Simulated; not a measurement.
# Zn_Al (+1) in a 72-atom cell of AlN (P6_3mc), part 2 of 2

Aim: the structure, spin and electronic states of Zn_Al in AlN (P6_3mc) with charge +1. The model is a cell of 72 host atoms with 1 Al taken out and 1 Zn put in.

Plane-wave PAW DFT, r2SCAN; relaxation and single points of a defect supercell at fixed charge in a uniform background.

So far: The starting structure; Relaxing the atoms, r2SCAN.

### Step 3. Single point on the relaxed structure

Level of this step: plane-wave PAW DFT, r2SCAN; single point of a charged defect supercell on the structure relaxed with r2SCAN; PAW set soft_1.

Defect states can disperse in a cell of this size, so the energy is taken again at a 2×2×2 shifted mesh, on the relaxed structure. This run also reports how far each state near the gap is spread, and the spin density at the nuclei.

The sampling is now a 2×2×2 shifted mesh.

The input, qp1_M2.point/input.yaml:

```yaml
crystal:
  checkpoint: "../qp1_M2.relax.run"
  host: checkpoint
total_charge: 1
basis:
  ecutwfc: 500
  xc_grid: 2
hamiltonian:
  xc: r2scan
  pseudopotentials: { kind: paw, paw: { folder: soft_1 } }
kpoints:
  mp_grid: { grid: [2, 2, 2], shift: [0.5, 0.5, 0.5] }
magnetization:
  spin_polarized: true
  initial_magnetization: 2
  spin_locking: { lock_magnetization: hard }
scf:
  occupations: { method: fermi_dirac, width: 0.01 }
  max_iter: 100
output:
  forces: true
  eigenvalues: true
  charged_corrections:
    epsilon: [4.49, 4.49, 4.72]
    static_epsilon: [8.15, 8.15, 9.65]
    defect_position: [0.444444, 0.555556, 0.499602]
  eigenstates: { localisation: true }
  populations: true
  efg: {}
checkpoint:
  read: "../qp1_M2.relax.run"
  write: "../qp1_M2.point.run"
  compress: false
  write_wavefunctions: false
  write_every: 100000
```

Started as:

```console
$ dft run input.yaml --threads 4 --pin off --max-ram 7536MiB --backend cpu --events-out ev --progress --plain --runs-dir out
```

Numbers of over 12 decimals in the logs are rounded to 6 here.

Output:

```text
[...]
crystal.checkpoint: the structure is that of <dir>, a `relax` run, at its step 8: its result, under r2scan at a charge of 1 e; 72 atoms read, 0 with a starting moment; crystal.structure_sha256 for this input is
[...]
Crystal: 72 atoms, lattice volume = 748.907 Å³
Basis set: ecut = 500 eV, 18913 PW (Γ), exchange–correlation on 144×144×150 points (8 copies of the dense FFT grid, shifted against one another)
Bands: 221, of which v1, the nominal top of the filled ones, is band 148 counted from 1 (147 counted from 0)
Symmetry: 1 space group operations
[...]
k-points: 4 of 8 (time reversal used)
[...]
Stability of the state it starts from, as read at its close in the collinear treatment: not read, because the mixer in use, unlike msr1, does not test its closes by its own steps (another_mixer); its run was given moments
Starting moments: Σ|m| = 2 μB on 72 of 72 sites; this step starts from the density that it was given
[...]
SCF iter  13: F=-36212.852952 eV  HF=-36212.852952 eV  |F-HF|=1.99e-9  |Δ(HF+E_count)|=   2.24e-8  Δρ=1.36e-6 (↑1.24e-6 ↓1.36e-6)  dr2=2.65e-8  dr2_τ=2.84e-10  dr2_m=8.79e-10  M=2.000 μB ∫|m|=2.215 μB  ethr=2.53e-11  ⟨swp⟩=3.2  Hψ=4028  notcnv=0
SCF 1 converged in 13 iterations: F = -36212.852952 eV  dr2 = 2.65e-8
[...]
this state was not tested for a lower state beside it, because the mixer in use, unlike msr1, does not test its closes by its own steps (another_mixer; see scf.mixing.algorithm and scf.lower_state_search)
SCF converged after 13 iterations
Magnetization: 2.0000 μB (149.0000 up, 147.0000 down)
Absolute magnetization: 2.2232 μB (∫|ρ↑−ρ↓|, with the PAW one-centre terms)
[...]
Per-site moments (μB) at R_I (Å): [(-6.539429000358434e-5, 0.776830), (0.000265314, 0.768753), (0.00721517, 0.772629), [... 69 left out ...]
Free energy (F): -36212.852952 eV
[...]
Internal energy: -36212.848741 eV  (E = F + TS)
E sigma→0 (E₀):  -36212.850846 eV
Entropy (-TS):   -0.004211 eV (-0.058 meV/atom)
Fermi energy:    6.948582 (↑ 9.600348, ↓ 6.948582) eV
[...]
--- Forces (eV/Å), atoms counted from 1 ---
  atom   1  Al     0.03885146    -0.01120783    -0.01073861
  atom   2  Al     0.03450603     0.02273466     0.00219533
  [... 6 atoms left out ...]
  atom   9  Al     0.00033072     0.01056045     0.00900367
  [... 1 atom left out ...]
  atom  11  N     -0.02477304     0.11281799    -0.02793414
  [... 1 atom left out ...]
  atom  13  Al     0.03370531     0.00419589    -0.01653069
  [... 20 atoms left out ...]
  atom  34  Zn     0.05263797    -0.09479788     0.01008238
  atom  35  N      0.04722446    -0.00435070     0.07007488
  atom  36  N     -0.03690283     0.03001209     0.01374707
  atom  37  Al     0.00663492     0.01649588    -0.02799993
  [... 2 atoms left out ...]
  atom  40  N      0.01021395    -0.02677128     0.01632500
  atom  41  Al     0.00127557    -0.02163197    -0.02157973
  [... 1 atom left out ...]
  atom  43  N     -0.05482712    -0.01472185    -0.06728856
  [... 29 atoms left out ...]
  max |Σ_I F_I| component: 9.08e-3 eV/Å
--- PAW observables at the nuclei: V_zz in 10²¹ V/m², potentials from the cell's mean, atoms counted from 1 ---
  [... 16 lines on atoms farther from the defect left out ...]
  atom   9  Al V_zz =    +0.964456   η = 0.2981   by run symmetry: allowed
            electrostatic potential = -1230.921552 V   contact ρ = 10108.176843 e/Å³   contact ρ_s (e/Å³): all electrons -0.043324, valence -0.045681
  [... 2 lines on atoms farther from the defect left out ...]
  atom  11  N  V_zz =    +2.806968   η = 0.2168   by run symmetry: allowed
[...]
atom  13  Al V_zz =    +1.138093   η = 0.5493   by run symmetry: allowed
[...]
atom  34  Zn V_zz =    -8.378682   η = 0.7740   by run symmetry: allowed
[...]
atom  35  N  V_zz =    +7.362169   η = 0.0962   by run symmetry: allowed
[...]
atom  36  N  V_zz =    -0.062592   η = 0.7737   by run symmetry: allowed
[...]
atom  37  Al V_zz =    +1.063417   η = 0.5153   by run symmetry: allowed
[...]
atom  40  N  V_zz =    +7.537821   η = 0.0812   by run symmetry: allowed
[...]
atom  41  Al V_zz =    +1.022097   η = 0.2648   by run symmetry: allowed
[...]
atom  43  N  V_zz =    +3.479929   η = 0.2217   by run symmetry: allowed
[...]
F Makov-Payne    = n/a  (the rows are of the electrons' constant alone; dft place-levels tells what screens the charge)
[...]
--- Band table (eV; the first three rows and the last of 8) ---
[...]
[... further k-points left out ...]
--- Löwdin populations: 72 sites ---
  site symbol       q [e]    m [muB]
     0     Al      1.8539    -0.0018
     1     Al      1.8691    -0.0082
  [... 6 atoms left out ...]
     8     Al      1.8759    -0.0067
  [... 1 atom left out ...]
    10      N      6.0989     0.2195
  [... 1 atom left out ...]
    12     Al      1.8717    -0.0153
  [... 20 atoms left out ...]
    33     Zn     10.4308     0.0441
    34      N      5.9672     0.4810
    35      N      6.0645     0.0185
    36     Al      1.8701    -0.0155
  [... 2 atoms left out ...]
    39      N      5.9552     0.5034
    40     Al      1.8757    -0.0074
  [... 1 atom left out ...]
    42      N      6.0854     0.2484
  [... 29 atoms left out ...]
  spilling = 0.008334 (of n_electrons = 296.000000)
```

Run time: 3.7 min. Hardware: 4 threads of Arm Neoverse V1, shared host; peak memory 4.7 GiB.

Under r2SCAN at a 2×2×2 shifted mesh the largest force component on this structure is 0.11 eV/Å, so it isn't at rest in these settings.

States next to the filling edge at the first k-point, on the run's own zero (eigenstates.tsv). The participation number counts the atoms that a state is spread over, of 72; bands count from 0.

```tsv
spin	band	energy (eV)	occupation	participation	largest share on	share
down	141	6.364	1.00	38.5	N39	0.06
down	142	6.458	1.00	36.2	N36	0.08
down	143	6.495	1.00	40.0	N55	0.06
down	144	6.548	1.00	32.8	N11	0.08
down	145	6.625	1.00	38.8	N59	0.05
down	146	6.742	1.00	38.5	N11	0.05
down	147	7.079	0.00	8.9	N35	0.24
down	148	7.238	0.00	7.4	N40	0.32
down	149	12.950	0.00	67.7	Al61	0.02
down	150	12.989	0.00	68.1	Al38	0.02
down	151	13.072	0.00	67.6	Zn34	0.03
up	143	6.373	1.00	42.3	N43	0.04
up	144	6.413	1.00	37.3	N11	0.08
up	145	6.551	1.00	44.8	N55	0.04
up	146	6.573	1.00	39.3	N39	0.04
up	147	6.593	1.00	38.1	N11	0.05
up	148	6.711	1.00	44.8	N24	0.03
up	149	12.933	0.00	67.0	Zn34	0.03
up	150	12.973	0.00	68.3	Al41	0.02
up	151	13.008	0.00	65.2	Zn34	0.03
up	152	13.214	0.00	63.5	Al18	0.03
up	153	13.264	0.00	64.2	Al61	0.03
```

Valence electrons by atom (Löwdin), nearest atoms first, with the excess over far atoms of the same element, which can also hold differences between inequivalent host sites (the log counts sites from 0):

```tsv
atom	distance from the centre (Å)	electrons	excess
Zn34	0.09	10.431	-
N35	1.98	5.967	-0.089
N43	1.99	6.085	0.029
N11	1.99	6.099	0.043
N40	2.01	5.955	-0.101
N36	3.08	6.065	0.008
Al41	3.09	1.876	0.021
Al9	3.09	1.876	0.021
```

The largest moments in the atoms' spheres: N40 0.34, N35 0.32, N43 0.17, N11 0.15, Zn34 0.12, N27 0.05 μB.

Isotropic hyperfine couplings from the contact spin densities (Fermi contact term with core polarisation, no dipolar part), the largest:

```tsv
atom	isotope	distance from the centre (Å)	contact spin density (e/Å³)	A (MHz)
Zn34	67Zn	0.09	-2.41	-50.1
Al13	27Al	3.10	-0.123	-10.7
N40	14N	2.01	0.440	10.5
Al45	27Al	3.10	-0.121	-10.5
N35	14N	1.98	0.418	10.0
Al37	27Al	3.10	-0.114	-9.9
Al58	27Al	3.12	-0.114	-9.8
Al26	27Al	3.12	-0.112	-9.7
Al33	27Al	3.10	-0.103	-8.9
Al66	27Al	3.14	-0.0626	-5.4
```

From the caveats of place-levels on the r2SCAN run of this state at a 2×2×2 shifted mesh, each cut to its opening words:

- charge +1 (2 μB): it parts from the run at its places by a charge that spreads by about 1.5 Å along one vector (1.4 Å or more is wide), by its potential at epsilon [4.49, 4.49, [...]
- charge +1 (2 μB): a band-filling correction moves a carrier to the host's band edge, which changes its energy by -0.144 eV
- charge +1 (2 μB): flagged: stability check not made

### Step 4. What came out

| Item | Value |
| --- | --- |
| charge | +1 |
| total moment | 2.00 μB, locked in the input |
| energy gained in the first finished relaxation of this state as set up | 2.16 eV, from the randomly displaced start |
| largest displacement from the ideal sites | 0.11 Å |
| neighbours of Zn34 | N 1.94, N 1.94, N 2.04, N 2.06, Al 3.03, N 3.03, Al 3.03, Al 3.06, Al 3.06 Å |
| move of Zn34 off its site | 0.09 Å |
| states at the filling edge | filled in part |
| largest moment in an atom's sphere | 0.34 μB on N40; 1 other comes within a tenth of that |

**Reading.** At charge +1 the cell relaxes by 2.16 eV from its start (a figure that depends in part on that start) in its first finished relaxation; after the last one (r2SCAN) atoms stand up to 0.11 Å from the ideal sites. place-levels (r2SCAN) holds charge +1 at 2 μB (lowest) and 0 μB (0.13 eV over the lowest), and puts (+1/0) at -0.03 eV (with band filling) above the valence top, with a gap of 4.88 eV. The energy fell by 2.164 eV from the randomly displaced start; against the sites as typed, N40 ends farthest off, by 0.11 Å, once the mean shift is taken out. Against a neutral run at the same places, place-levels reads the difference in charge as wide (1.54 Å where it is widest against the cell, wide from 1.40 Å); the carrier so read can be that of either run. Under r2SCAN at a 2×2×2 shifted mesh, some levels at the filling edge are filled in part, under a smearing of 0.01 eV. Under r2SCAN at a 2×2×2 shifted mesh, the place-levels run that reads this state adds a band-filling term of -0.14 eV, which it does where it finds carriers beyond a band edge of the host. What this leaves open: r2SCAN makes the gap too small and tends to spread out bound carriers; force components of up to 0.11 eV/Å remain in a run at the final settings.

[Logs are printed without paths, hosts, clocks, repeated set-up lines and the standing remarks that a program may print on its own settings, such as how far it seeks lower states.]

[Hosts, paths, dates, database ids (printed as entryN), source tags and the programs' standing remarks are cut or masked in the printed files.]

[A defect's name tells the site on which it was built; relaxed atoms can leave that site.]

[For some hosts the program warned that the k-mesh of the response run may be too coarse for force constants and the static dielectric constant; such warnings are not shown here.]
